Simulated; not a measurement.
# The vacancy V_F in LiF (Fm-3m) at charge −1, part 2 of 2

One charge state (−1) of a vacancy in LiF (Fm-3m), run in a cell of 54 host atoms with 1 F taken out.

Plane-wave PAW DFT, PBEsol and HSE06; relaxation and single points of a defect supercell at fixed charge in a uniform background.

So far. Step 3 (Relaxing the atoms, HSE06): The largest force component ends at 0.0191 eV/Å, within the tolerance of 0.03 eV/Å.

## Step 4: Single point on the relaxed structure

Level of this step: plane-wave PAW DFT, HSE06; single point of a supercell at fixed charge in a uniform background; PAW set soft_1.

Exact exchange opens the gap and lessens the self-interaction that spreads bound carriers; this run is a single point that starts from the saved hybrid relaxation. This run also reports how far each state near the gap is spread.

The input, qm1.hyb/input.yaml:

```yaml
crystal:
  checkpoint: "../qm1.hrelax.run"
  host: checkpoint
total_charge: -1
basis:
  ecutwfc: 420
  xc_grid: 2
hamiltonian:
  xc: hse06
  pseudopotentials: { kind: paw, paw: { folder: soft_1 } }
kpoints:
  mp_grid: { grid: [1, 1, 1] }
scf:
  occupations: { method: fixed }
  max_iter: 60
output:
  forces: true
  charged_corrections:
    epsilon: 2.09
    static_epsilon: 9.46
    defect_position: [0.5, 0.5, 0.5]
  eigenvalues: true
  eigenstates: { localisation: true }
  populations: true
checkpoint:
  read: "../qm1.hrelax.run"
  write: "../qm1.hyb.run"
  compress: false
  write_wavefunctions: false
  write_every: 100000
```

The run is started by

```console
$ dft run input.yaml --threads 4 --pin off --max-ram 14131MiB --backend cpu --events-out ev --progress --plain --runs-dir out
```

Numbers of over 12 decimals in the logs are rounded to 6 here.

The program printed:

```text
[...]
Crystal: 53 atoms, lattice volume = 434.138 Å³
Basis set: ecut = 420 eV, 8441 PW (Γ), exchange–correlation on 120×120×120 points (8 copies of the dense FFT grid, shifted against one another)
Bands: 185, of which v1, the nominal top of the filled ones, is band 132 counted from 1 (131 counted from 0)
Symmetry: 1 space group operations
[...]
k-points: 1
[...]
Stability of the state it starts from, as read at its close in the unpolarized treatment: not read, because the functional holds exact exchange (a hybrid, or Hartree-Fock), whose exchange loop this test does not read (fock_operator)
[...]
Frozen-core exchange: fock
[...]
SCF iter   2: F=-26614.471993 eV  HF=-26614.471993 eV  |F-HF|=1.16e-10  |Δ(HF+E_count)|=  5.42e-10  Δρ=6.60e-7  dr2=5.51e-10  ethr=4.10e-12 (applied; sched 1.00e-12)  ⟨swp⟩=3.0  Hψ=420  notcnv=0
SCF 1 converged in 2 iterations: F = -26614.471993 eV  dr2 = 5.51e-10
[...]
[... 3 atoms left out ...]
  atom  50  Li    -0.00175756    -0.00455592    -0.01643143
  [... 3 atoms left out ...]
  max |Σ_I F_I| component: 5.41e-6 eV/Å
--- Charged-cell corrections in eV (Makov–Payne, q = -1.000 e, ε = 2.090 of the electrons, 9.460 with the ions) ---
[...]
E_corr1          = +1.314032  (monopole, q²α_M/2εL)
  F Makov-Payne    = n/a  (the rows are of the electrons' constant alone; dft place-levels tells what screens the charge)
[...]
--- Band table (eV) ---
[...]
--- Löwdin populations: 53 sites ---
  site symbol       q [e]
     0     Li      2.2146
     1      F      7.7462
  [... 7 atoms left out ...]
     9      F      7.7529
  [... 11 atoms left out ...]
    21      F      7.7529
  [... 3 atoms left out ...]
    25      F      7.7529
  [... 1 atom left out ...]
    27     Li      2.3934
  [... 2 atoms left out ...]
    30      F      7.7528
    31     Li      2.3933
  [... 1 atom left out ...]
    33     Li      2.3932
  [... 9 atoms left out ...]
    43     Li      2.3934
  [... 1 atom left out ...]
    45     Li      2.3934
  [... 3 atoms left out ...]
    49     Li      2.3934
  [... 3 atoms left out ...]
  spilling = 0.006238 (of n_electrons = 264.000000)
[key lines of the parts left out:]
Free energy (F): -26614.471993 eV
Fermi energy:    7.261720 eV
```

Wall time 24 s (4 threads of Arm Neoverse V1, shared host); peak memory 0.93 GiB; 83 s of CPU time.

Under HSE06 at the zone centre alone the largest force component on this structure is 0.02 eV/Å.

From eigenstates.tsv, first k-point; energies on the run's zero. The participation number counts the atoms that a state is spread over, of 53; bands count from 0.

```tsv
spin	band	energy (eV)	occupation	participation	largest share on	share
both	126	-1.011	2.00	16.4	F45	0.10
both	127	-1.009	2.00	17.9	F43	0.09
both	128	-0.912	2.00	27.4	F41	0.04
both	129	-0.912	2.00	27.6	F18	0.05
both	130	-0.911	2.00	27.4	F14	0.04
both	131	7.262	2.00	8.9	Li28	0.14
both	132	10.863	0.00	48.0	Li1	0.04
both	133	11.920	0.00	34.8	Li44	0.06
both	134	11.922	0.00	34.7	Li28	0.06
both	135	11.932	0.00	35.7	Li34	0.05
both	136	12.277	0.00	33.6	F2	0.04
```

Under HSE06 at the zone centre alone, the highest filled state is spread over 9 of 53 atoms, and the lowest empty one, 3.60 eV above it, is spread over 48 of 53 atoms.

Valence electrons by atom (Löwdin), nearest atoms first, with the excess over far atoms of the same element, which can also hold differences between inequivalent host sites (the log counts sites from 0):

```tsv
atom	distance from the centre (Å)	electrons	excess
Li32	1.92	2.393	0.178
Li44	1.92	2.393	0.178
Li28	1.92	2.393	0.178
Li50	1.92	2.393	0.178
Li34	1.93	2.393	0.178
Li46	1.93	2.393	0.178
F26	2.89	7.753	0.007
F10	2.89	7.753	0.006
```

## Step 5: Single point on the relaxed structure

Exact exchange opens the gap and lessens the self-interaction that spreads bound carriers; this run is a single point that starts from the saved hybrid relaxation.

The sampling is now one point at (¼, ¼, ¼).

qm1.hybq/input.yaml, as its differences from qm1.hyb/input.yaml of step 4:

```diff
@@ -11,3 +11,3 @@
 kpoints:
-  mp_grid: { grid: [1, 1, 1] }
+  mp_grid: { grid: [1, 1, 1], shift: [0.25, 0.25, 0.25] }
 scf:
@@ -22,7 +22,5 @@
   eigenvalues: true
-  eigenstates: { localisation: true }
-  populations: true
 checkpoint:
   read: "../qm1.hrelax.run"
-  write: "../qm1.hyb.run"
+  write: "../qm1.hybq.run"
   compress: false
```

The program printed:

```text
[...]
Warning: kpoints.mp_grid.shift: disabling space-group detection — at a shift other than 0 and half a step a hybrid functional's run that is held to the crystal's symmetry can end above its lowest state, and by default nothing tells of it, so the full k-mesh [...]
[...]
Crystal: 53 atoms, lattice volume = 434.138 Å³
Basis set: ecut = 420 eV, 8441 PW (Γ), exchange–correlation on 120×120×120 points (8 copies of the dense FFT grid, shifted against one another)
Bands: 185, of which v1, the nominal top of the filled ones, is band 132 counted from 1 (131 counted from 0)
Symmetry: 1 space group operations
k-points: 1
[...]
SCF iter   5: F=-26615.758732 eV  HF=-26615.758733 eV  |F-HF|=1.51e-6  |Δ(HF+E_count)|=   1.78e-4  Δρ=1.20e-4  dr2=3.45e-5  ethr=1.39e-8  ⟨swp⟩=5.0  Hψ=913  notcnv=0
SCF 1 stopped early in 5 iterations: F = -26615.758732 eV  dr2 = 3.45e-5
[...]
Frozen-core exchange: fock
[...]
--- Forces (eV/Å), atoms counted from 1 ---
  atom   1  Li    -0.00151149    -0.00116874    -0.00181123
  atom   2  F     -0.00119075    -0.00137576     0.00027994
  [... 7 atoms left out ...]
  atom  10  F      0.00639179    -0.01319099    -0.01251700
  [... 11 atoms left out ...]
  atom  22  F     -0.01469949     0.00852926    -0.01743488
  [... 3 atoms left out ...]
  atom  26  F     -0.01294765    -0.01382189     0.00105988
  [... 1 atom left out ...]
  atom  28  Li    -0.00120853    -0.00019412     0.05306776
  [... 2 atoms left out ...]
  atom  31  F     -0.00230984    -0.01755454     0.01534126
  atom  32  Li    -0.00021231     0.05243701     0.00008922
  [... 1 atom left out ...]
  atom  34  Li    -0.05332083     0.00076007     0.00489386
  [... 9 atoms left out ...]
  atom  44  Li     0.05172788    -0.00045061     0.00088598
  [... 1 atom left out ...]
  atom  46  Li     0.00121518    -0.05196146    -0.00062264
  [... 3 atoms left out ...]
  atom  50  Li     0.00259143    -0.00018941    -0.05147061
  [... 3 atoms left out ...]
  max |Σ_I F_I| component: 6.91e-5 eV/Å
[...]
E_corr1          = +1.314032  (monopole, q²α_M/2εL)
[...]
--- Band table (eV) ---
[...]
[key lines of the parts left out:]
Free energy (F): -26614.570388 eV
Fermi energy:    7.354388 eV
```

Wall time 75 s (4 threads); peak memory 1.1 GiB.

Under HSE06 at one point at (¼, ¼, ¼) the largest force component on this structure is 0.05 eV/Å. Filled and empty levels lie 3.67 eV apart, against 2.45 eV under PBEsol at the same k-points.

From the caveats of place-levels on the HSE06 run of this state at one point at (¼, ¼, ¼), each cut to its opening words:

- charge −1: how wide its charge is, is not read beside other atoms or cores, and a band state would take no correction
- charge −1: its alignment with the host at atomic sites is doubtful: the cell is too small to show whether the defect's potential has decayed: take a larger one

## Step 6: Outcome

```json
{
 "charge": "−1",
 "total moment": "none, the run has no spin polarisation",
 "energy gained in the first finished relaxation of this state as set up": "0.84 eV, from the randomly displaced start",
 "largest displacement from the ideal sites (PBEsol)": "0.08 Å",
 "atoms nearest to the centre (PBEsol)": "Li 1.92, Li 1.92, Li 1.92, Li 1.92, Li 1.93, Li 1.93 Å",
 "correction by place-levels, image charge and alignment (HSE06)": "0.50 eV",
 "highest filled state at the first k-point": "spread over 9 of 53 atoms",
 "lowest empty state at the first k-point": "3.60 eV above it, spread over 48 of 53 atoms"
}
```

**Reading.** At charge −1 the cell relaxes by 0.84 eV from its start (a figure that depends in part on that start) in its first finished relaxation; after the last one (PBEsol) atoms stand up to 0.08 Å from the ideal sites; at the first k-point the highest filled state is spread over 9 of 53 atoms and the lowest empty one lies 3.60 eV above it. place-levels (HSE06) holds charge −1 at 0 μB, and puts (0/−1) at 9.15 eV above the valence top, with a gap of 11.55 eV. The energy fell by 0.842 eV from the randomly displaced start; against the sites as typed, Li50 ends farthest off, by 0.08 Å, once the mean shift is taken out. The forces under HSE06 were under the tolerance (0.03 eV/Å) from the start, so no atom moved. Keep in mind: one k-point off the zone centre stands for the whole zone; the images are only 8.5 Å apart.

[Logs are printed without paths, hosts, clocks, repeated set-up lines and the standing remarks that a program may print on its own settings, such as how far it seeks lower states.]

[Hosts, paths, dates, database ids (printed as entryN), source tags and the programs' standing remarks are cut or masked in the printed files.]

[A defect's name tells the site on which it was built; relaxed atoms can leave that site.]

[For some hosts the program warned that the k-mesh of the response run may be too coarse for force constants and the static dielectric constant; such warnings are not shown here.]
